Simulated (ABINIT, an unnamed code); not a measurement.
# Quasiparticle gap of SnS2 (Berndtite-2T) in ABINIT, part 3 of 3

Wanted: ground state, empty states, screening and self-energy for SnS2 (Berndtite-2T).

ABINIT 10.8.3; PBE and many-body steps on it, plane waves. Known limits of the many-body steps: not at the basis limit; no spin-orbit coupling; coarse k mesh.

So far. Step 4 (Empty states on the mesh, 3×3×4 mesh, 457 bands): On this mesh the gap is 1.733 eV. The earlier step found 1.461 eV, so this mesh misses an edge. Step 5 (Screening, 3×3×4 mesh, 449 bands, screening to 272.1 eV): Local fields lower ε∞ by 14 %. On a Γ-centred mesh this coarse the value itself is usually too large, while a short band sum pulls it down.

The database entry behind the starting cell differs from later determinations by our own check (c about 0.5 % short), so it need not match the best structure at ambient conditions.

**6. Self-energy, 3×3×4 mesh, 449 bands, screening to 272.1 eV**

The self-energy is evaluated for the states that the input lists, and the levels follow from it, in one-shot runs by the linearised quasiparticle equation.

This step: G0W0 on PBE, plane waves, norm-conserving pseudopotentials.

run.abi

```
acell 3*1.0 Angstrom
rprim 
  3.639000000016 -0.000000000004 0.000000000000
  -1.819500000005 3.151466444388 0.000000000000
  0.000000000000 0.000000000000 5.868000000000
ntypat 2
znucl 50 16
natom 3
typat 1 2 2
xred 
  0.000000000000 0.000000000000 0.000000000000
  0.333333333333 0.666666666667 0.250000000000
  0.666666666667 0.333333333333 0.750000000000
pp_dirpath "pseudos"
pseudos "Sn.upf, S.upf"
ecut 38
ngkpt 3 3 4
nshiftk 1
shiftk 0 0 0
kptopt 1
chksymbreak 0
istwfk *1
occopt 1
irdwfk 1
optdriver 4
nband 449
gwcalctyp 0
ecutsigx 38
symsigma 1
nkptgw 2
kptgw 
  0.0000000000 0.0000000000 0.0000000000
  -0.3333333333 0.0000000000 0.2500000000
bdgw 
  15 19
  16 19
ecuteps 10
irdscr 1
ppmodel 1
indata_prefix "in"
outdata_prefix "out"
tmpdata_prefix "tmp"
```

Command:

```bash
$ OMP_NUM_THREADS=1 mpirun -n 8 abinit run.abi > log
```

Numbers of over 12 decimals in the logs are rounded to 6 here.

The program printed:

```text
.Version 10.8.3 of ABINIT. v10.8.2 released Aug 2026.

 Symmetries : space group P-3 m 1 (#164); Bravais hP (primitive hexag.)
[... echo of the input left out ...]
== DATASET  1 ==================================================================
-   mpi_nproc: 8, omp_nthreads: 1 (-1 if OMP is not activated)

--- !DatasetInfo
iteration_state: {dtset: 1, }
dimensions: {natom: 3, nkpt: 10, mband: 449, nsppol: 1, nspinor: 1, nspden: 1, mpw: 5155, }
cutoff_energies: {ecut:  38.0, pawecutdg:  -1.0, }
electrons: {nelect:   3.40000000E+01, charge:   0.00000000E+00, occopt:   1.00000000E+00, tsmear:   1.00000000E-02, }

 SIGMA: Calculation of the GW corrections

 Based on a program developped by R.W. Godby, V. Olevano, G. Onida, and L. Reining.
 Incorporated in ABINIT by V. Olevano, G.-M. Rignanese, and M. Torrent.
.Using double precision arithmetic ; gwpc =  8

[... cell and pseudopotentials left out ...]
--------------------------------------------------------------------------------

 ==== K-mesh for the wavefunctions ====
 Number of points in the irreducible wedge :    10
[... list of points left out ...]
 Together with 12 symmetry operations and time-reversal symmetry
 yields    36 points in the full Brillouin Zone.

 ==== Q-mesh for screening function ====
 Number of points in the irreducible wedge :    10
[... list of points left out ...]
 Together with 12 symmetry operations and time-reversal symmetry
 yields    36 points in the full Brillouin Zone.

 vcoul_init : cutoff-mode = AUXILIARY_FUNCTION
 q-points for optical limit:   1
     1)      0.000010    0.000020    0.000030
 setmesh: FFT mesh size selected  =    36x   36x   64
          total number of points  =        82944

 Number of electrons calculated from density =   34.0000; Expected =   34.0000
 average of density, n =  0.074868
 r_s =    1.4719
 omega_plasma =   26.3939 [eV]

 === KS Band Gaps ===
  >>>> For spin  1
   Minimum direct gap =   1.9668 [eV], located at k-point      :   0.0000  0.0000  0.0000
   Fundamental gap    =   1.7326 [eV], Top of valence bands at :   0.0000  0.0000  0.0000
                                       Bottom of conduction at :  -0.3333  0.0000  0.2500
 SIGMA fundamental parameters:
 PLASMON POLE MODEL  1
 number of plane-waves for SigmaX                 5155
 number of plane-waves for SigmaC and W            687
 number of plane-waves for wavefunctions          5155
 number of bands                                   449
 number of independent spin polarizations            1
 number of spinorial components                      1
 number of k-points in IBZ                          10
 number of q-points in IBZ                          10
 number of symmetry operations                      12
 number of k-points in BZ                           36
 number of q-points in BZ                           36
 number of frequencies for dSigma/dE                 9
 frequency step for dSigma/dE [eV]                0.25
 number of omega for Sigma on real axis              0
 max omega for Sigma on real axis  [eV]           0.00
 zcut for avoiding poles [eV]                     0.10

 EPSILON^-1 parameters (SCR file):
 dimension of the eps^-1 matrix on file            687
 dimension of the eps^-1 matrix used               687
 number of plane-waves for wavefunctions          5155
 number of bands                                   449
 number of q-points in IBZ                          10
 number of frequencies                               2
 number of real frequencies                          1
 number of imag frequencies                          1

 matrix elements of self-energy operator (all in [eV])

 Perturbative Calculation

--- !SelfEnergy_ee
iteration_state: {dtset: 1, }
kpoint     : [   0.000,    0.000,    0.000, ]
spin       : 1
KS_gap     :    1.967
QP_gap     :    2.995
Delta_QP_KS:    1.028
data: !SigmaeeData |
     Band     E0 <VxcDFT>   SigX SigC(E0)      Z dSigC/dE  Sig(E)    E-E0       E
       15   4.476 -13.684 -16.146   1.542   0.775  -0.290 -14.397  -0.713   3.763
       16   4.476 -13.684 -16.146   1.542   0.775  -0.290 -14.397  -0.713   3.763
       17   4.862 -13.525 -15.648   1.187   0.779  -0.283 -14.254  -0.729   4.132
       18   6.828 -13.105  -9.127  -3.606   0.803  -0.245 -12.806   0.299   7.128
       19   8.516 -10.945  -6.271  -4.278   0.814  -0.229 -10.623   0.322   8.838

--- !SelfEnergy_ee
iteration_state: {dtset: 1, }
kpoint     : [  -0.333,    0.000,    0.250, ]
spin       : 1
KS_gap     :    2.150
QP_gap     :    3.188
Delta_QP_KS:    1.038
data: !SigmaeeData |
     Band     E0 <VxcDFT>   SigX SigC(E0)      Z dSigC/dE  Sig(E)    E-E0       E
       16   4.028 -13.011 -15.554   1.559   0.779  -0.284 -13.778  -0.767   3.261
       17   4.444 -13.515 -15.948   1.497   0.776  -0.289 -14.241  -0.727   3.717
       18   6.594 -12.705  -8.907  -3.410   0.802  -0.247 -12.394   0.311   6.905
       19   9.768 -11.195  -6.414  -4.387   0.809  -0.236 -10.877   0.319  10.087

== END DATASET(S) ==============================================================
================================================================================

 -outvars: echo values of variables after computation  --------
           etotal      0.0000000000E+00
            nband         449
             nkpt          10
          spgroup         164
 [... the other variables as echoed above ...]

 Calculation completed.
```

Numbers from this step:

```yaml
g0w0_gap_on_the_points_computed: 2.773 eV
starting_gap_on_the_mesh: 1.733 eV
k_of_the_valence_top: 0, 0, 0
k_of_the_conduction_bottom: -0.3333, 0, 0.25
z_at_the_valence_top: 0.779
z_at_the_conduction_bottom: 0.802
least_direct_g0w0_gap_on_the_computed_points: 2.996 eV
```

The gap on the mesh goes from 1.73 eV to 2.77 eV, a correction of +1.04 eV. The start differs from the 1.46 eV found before because the two sample other k points.

Limits: finite bands, cutoff and mesh; no spin-orbit coupling; coarse k mesh. v1 is the top filled band, c1 the lowest empty one. The levels before and after the correction (eV, zero at the valence-band top of each column):

|  | conduction bottom | valence top |
| --- | --- | --- |
| Kohn-Sham | 1.73 | 0.00 |
| G0W0 | 2.77 | 0.00 |

|  | level | energy (eV) |
| --- | --- | --- |
| Kohn-Sham | Γ v3-v2 | -0.386 |
| Kohn-Sham | Γ v1 | 0.000 |
| Kohn-Sham | Γ c1 | 1.967 |
| Kohn-Sham | Γ c2 | 3.654 |
| Kohn-Sham | (-0.333 0 0.25) v2 | -0.834 |
| Kohn-Sham | (-0.333 0 0.25) v1 | -0.418 |
| Kohn-Sham | (-0.333 0 0.25) c1 | 1.733 |
| Kohn-Sham | (-0.333 0 0.25) c2 | 4.907 |
| G0W0 | Γ v3-v2 | -0.369 |
| G0W0 | Γ v1 | 0.000 |
| G0W0 | Γ c1 | 2.996 |
| G0W0 | Γ c2 | 4.706 |
| G0W0 | (-0.333 0 0.25) v2 | -0.871 |
| G0W0 | (-0.333 0 0.25) v1 | -0.415 |
| G0W0 | (-0.333 0 0.25) c1 | 2.773 |
| G0W0 | (-0.333 0 0.25) c2 | 5.955 |

**8. Summary of results**

| Quantity | Value |
| --- | --- |
| PBE gap | 1.42 eV, indirect |
| G0W0 gap on the mesh | 2.77 eV |
| G0W0 gap over the zone (rigid shift) | 2.46 eV |
| GW settings | 3×3×4 mesh, 449 bands, screening to 272.1 eV, Godby-Needs plasmon pole |
| known limits | not at the basis limit; no spin-orbit coupling; coarse k mesh |

**Reading.** G0W0 moves the gap on the mesh from 1.73 eV to 2.77 eV (+1.04 eV), with Z of 0.78 and 0.80 at the edges. The mesh misses the band edges by 0.31 eV in all; a rigid shift gives 2.46 eV for the zone. Local fields lower the RPA ε∞ on this mesh from 12.63 to 10.85; a Γ-centred mesh this coarse tends to raise both, most where the direct gap is narrow, while a short band sum lowers them. Only 2 of the mesh's irreducible points were corrected, so a valley elsewhere could overtake. The dearest step here is «screening». Bands and cutoff are finite, so the gap is not at the basis limit. The miss can reach some tenths of an eV and take either sign; the mesh is an error of its own. In the G0W0 run levels were corrected at 2 k points alone, so a gap called «on the mesh» is the least over those, and an edge elsewhere would be missed. A denser mesh or path gives a starting gap of 1.42 eV: the GW mesh misses a band edge, so its gaps are not the fundamental one. The 3×3×4 mesh is coarse for this cell, which bears on the long-range parts of exchange and screening. The many-body steps are scalar-relativistic: spin-orbit coupling is not in them.

[Paths, hosts, dates, memory and timing lines, banners, echoed tables and standing remarks are left out of the program output.]

[Logs are printed without paths, hosts, clocks, repeated set-up lines and the standing remarks that a program may print on its own settings, such as how far it seeks lower states.]

[Runs of the session that timed out or met a known fault of the program may be left out.]

[Hosts, paths, dates, database ids (printed as entryN), source tags and the programs' standing remarks are cut or masked in the printed files.]

[G0W0 gaps are taken among the corrected bands and points alone; a level outside them can change the order at an edge.]

[Where the unnamed code stands beside ABINIT at settings called matched, ABINIT's density can come from a denser mesh and the files from another edition; pairs whose starting gaps differed by over 0.03 eV were left out, so agreement reads better than it is.]
